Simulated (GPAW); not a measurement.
LiCl (Fm-3m), treated twice.

The structure is cubic, space group Fm-3m (No. 225). Conventional cell: a = 5.143 Å, b = 5.143 Å, c = 5.143 Å, α = 90.00°, β = 90.00°, γ = 90.00°. Nearest to Li lie 6 Cl at 2.57 Å. Cl has 6 Li at 2.57 Å nearest. Farther neighbours and most contacts between anions are not listed.

```
Li Cl
1.0
     0.00000    2.57150    2.57150
     2.57150    0.00000    2.57150
     2.57150    2.57150    0.00000
Li Cl
1 1
Direct
  0.00000 0.00000 0.00000
  0.50000 0.50000 0.50000
```

The cell and positions come from the Crystallography Open Database and are kept as given unless a step says otherwise.

The first (GPAW, G0W0 on LDA, PAW, 6×6×6 mesh, 178 bands, screening to 175 eV, Godby-Needs plasmon pole) moved the gap on the mesh from 5.94 eV to 8.69 eV.

**Question.** What gap does the second give (GPAW, G0W0 on LDA, PAW, 6×6×6 mesh, 178 bands, screening to 175 eV, multipole)?

8.63 eV, that is −0.06 eV from the first. These two treatments agree here; that need not hold for other pole counts or grids.

These stock PAW sets were not made for GW.

In the G0W0 run levels were corrected at 1 k point alone, so a gap called «on the mesh» is the least over those, and an edge elsewhere would be missed.

Wall times in the study that this comes from, which may hold more runs than are used here (GPAW, LDA, LiCl, 2 atoms, k-mesh 6×6×6, cutoff 600 eV), all on 4 MPI ranks of Arm Neoverse V1, shared host:

| run | bands | screening cutoff | frequencies | wall time |
| --- | --- | --- | --- | --- |
| states at fixed density | 188 | – | – | 12 s |
| G0W0 | 178 | 175 eV | plasmon pole | 2 min |
| G0W0 | 178 | 175 eV | – | 3.2 min |

Each time is that of one step. Some steps read the files of earlier runs, which need not all be listed here.

[Paths, hosts, dates, memory and timing lines, banners, echoed tables and standing remarks are left out of the program output.]

[Logs are printed without paths, hosts, clocks, repeated set-up lines and the standing remarks that a program may print on its own settings, such as how far it seeks lower states.]

[Runs of the session that timed out or met a known fault of the program may be left out.]

[Hosts, paths, dates, database ids (printed as entryN), source tags and the programs' standing remarks are cut or masked in the printed files.]
